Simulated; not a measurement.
# Ewald energy of hexagonal titanium from the ion-sphere model, and its pressure

The energy breakdown of my plane-wave run on titanium lists an Ewald term so large that I want to check it before trusting the rest. A wrong ionic charge or a slip in the cell volume would show up here at once. The cell is the hexagonal close-packed α phase, with two atoms. I want the term per atom, and the pressure it would exert if it acted alone.

## What the term contains

The ion-ion, ion-electron and electron-electron Coulomb energies each diverge at $G=0$. In a neutral cell the divergences cancel, so the code drops them. What remains of the ion-ion part is the energy of point charges $Ze$ in a uniform background of opposite charge.

| quantity | symbol | value | unit | origin |
| --- | --- | --- | --- | --- |
| volume an atom | $V_a$ | 16.726 | Å³ | computed [1] |
| valence charge of the Ti pseudo-ion | $Z$ | 12 | e | property of the data set used in the run |

[1] Computed: unnamed code, plane-wave PAW DFT, PBEsol; relaxation of a reference phase for chemical potentials.

Constants: $e^2/4\pi\varepsilon_0$ = 14.4 eV Å; 160.22 GPa per eV/Å³.

The runs behind the computed values (settings):

| task | program | k mesh | cutoff | occupations | volume an atom (Å³) |
| --- | --- | --- | --- | --- | --- |
| relaxation | unnamed code | 15×15×8 | 420 eV | fermi-dirac 0.05 eV | 16.726 |

The volume comes from a relaxation whose starting structure was taken from the Crystallography Open Database. The charge of 12 means that the 3s and 3p electrons are treated as valence along with the four outer ones.

## One ion, one sphere

I give each ion its share of background, with number density $n=Z/V_a$. The energy of that unit is

$$E=-\frac{Ze^2}{4\pi\varepsilon_0}\int\frac{n}{r}\,d^3r+\frac{e^2}{8\pi\varepsilon_0}\iint\frac{n^2}{|\mathbf r-\mathbf r'|}\,d^3r\,d^3r'.$$

The true region is the Wigner-Seitz polyhedron. I replace it by a sphere of equal volume, because in a close-packed metal the polyhedron is nearly round. A neutral sphere with its ion at the centre has no field outside, so I also drop the interaction between units. The two integrals then give

$$E_1=-\frac32\,\frac{Z^2e^2}{4\pi\varepsilon_0r_s},\qquad E_2=+\frac35\,\frac{Z^2e^2}{4\pi\varepsilon_0r_s},$$

and their sum has the prefactor $-9/10$.

The radius is

$$r_s=\left(\frac{3V_a}{4\pi}\right)^{1/3}=\left(\frac{3\times16.726\ \text{Å}^3}{4\pi}\right)^{1/3}=1.5865\ \text{Å}.$$

The attraction of the ion to its sphere is

$$E_1=-1.5\times\frac{12^2\times14.4\ \text{eV Å}}{1.5865\ \text{Å}}=-1960.5\ \text{eV},$$

and the self-energy of the sphere is

$$E_2=0.6\times\frac{12^2\times14.4\ \text{eV Å}}{1.5865\ \text{Å}}=784.22\ \text{eV}.$$

Together, per atom,

$$E=E_1+E_2=-1960.5\ \text{eV}+784.22\ \text{eV}=-1176.3\ \text{eV}.$$

## The pressure

At fixed $Z$ the energy goes as $V_a^{-1/3}$, so

$$P=-\frac{dE}{dV_a}=\frac{E}{3V_a}=\frac{-1176.3\ \text{eV}}{3\times16.726\ \text{Å}^3}\times160.22\ \frac{\text{GPa}}{\text{eV/Å}^3}=-3756\ \text{GPa}.$$

The negative sign means that this term pulls the crystal together.

## Against the lattice sum

| quantity | this estimate | held against | unit | estimate less reference |
| --- | --- | --- | --- | --- |
| electrostatic energy an atom, against the Ewald sum of the run | −1176.3 | −1170.7 (a) | eV | −5.6 (−0.5 %) |

(a) Full calculation, as in [1].

The reference is the Ewald sum of the same run, at the same volume and charge. It is classical electrostatics, so the density functional enters only through the relaxed cell. The estimate lies 5.6 eV too low, far more than rounding can explain, and the sphere is the only approximation left to blame.

The sign can be shown. I spread each ion uniformly over a ball of radius $r_s$ and write $u=Z^2e^2/(4\pi\varepsilon_0r_s)$. The balls plus the background form a charge distribution whose electrostatic energy cannot be negative. Compared with point ions, the spreading adds a self-energy of $0.6u$ per ion and raises the energy of each ion in the background by $0.3u$, while the repulsion between ions can only fall. The point-ion energy therefore cannot lie below $-0.9u$ per ion, which is the Lieb–Narnhofer bound. The lattice misses it because balls of the atomic volume overlap where neighbours meet and leave gaps elsewhere.

An ideal close-packed lattice already falls short of the bound by roughly 0.5 %. Titanium's axial ratio, somewhat below ideal, can therefore account for only a small part of the miss.

The run's Ewald term passes the check. Under uniform scaling the exact lattice sum also goes as $V_a^{-1/3}$, so my pressure carries the same half per cent error.

## What the pressure means

No instrument could measure this pressure. With only the four outer electrons as valence, the energy and the pressure would both be nine times smaller at the same volume. Only the sum with the Hartree and ion-electron terms is free of the $G=0$ convention.

Those two terms also cancel most of the pull. Most of the 12 electrons sit close to their ion and screen most of its charge, so the total electrostatic energy depends far less on the distance between neighbours than the Ewald term alone does. The kinetic and exchange-correlation energies, taken together, balance the rest.

## Where the formula holds

The estimate suits bulk crystals of one kind of ion with compact, nearly round cells, at any compression that leaves the valence charge unchanged. It gives every structure the same energy at a given volume. Since 5.6 eV is far larger than the energy differences between crystal structures, choosing between them needs the exact lattice sum. So do layered or open crystals and compounds with unequal charges. In a slab the background also fills the vacuum, and the term then depends on the chosen vacuum thickness.

Heating matters little to the model as long as the ions stay well apart. For a plasma of such charges, the picture of one ion per sphere fails once the thermal energy approaches $u$, at roughly $10^7$ K. Debye–Hückel screening takes over at still weaker coupling, but by then a fixed charge of 12 no longer describes titanium.

The run (cell relaxation, PBEsol, Ti, 2 atoms, k-mesh 15×15×8, cutoff 420 eV) took 24 s on 8 threads of Arm Neoverse N1, shared host.
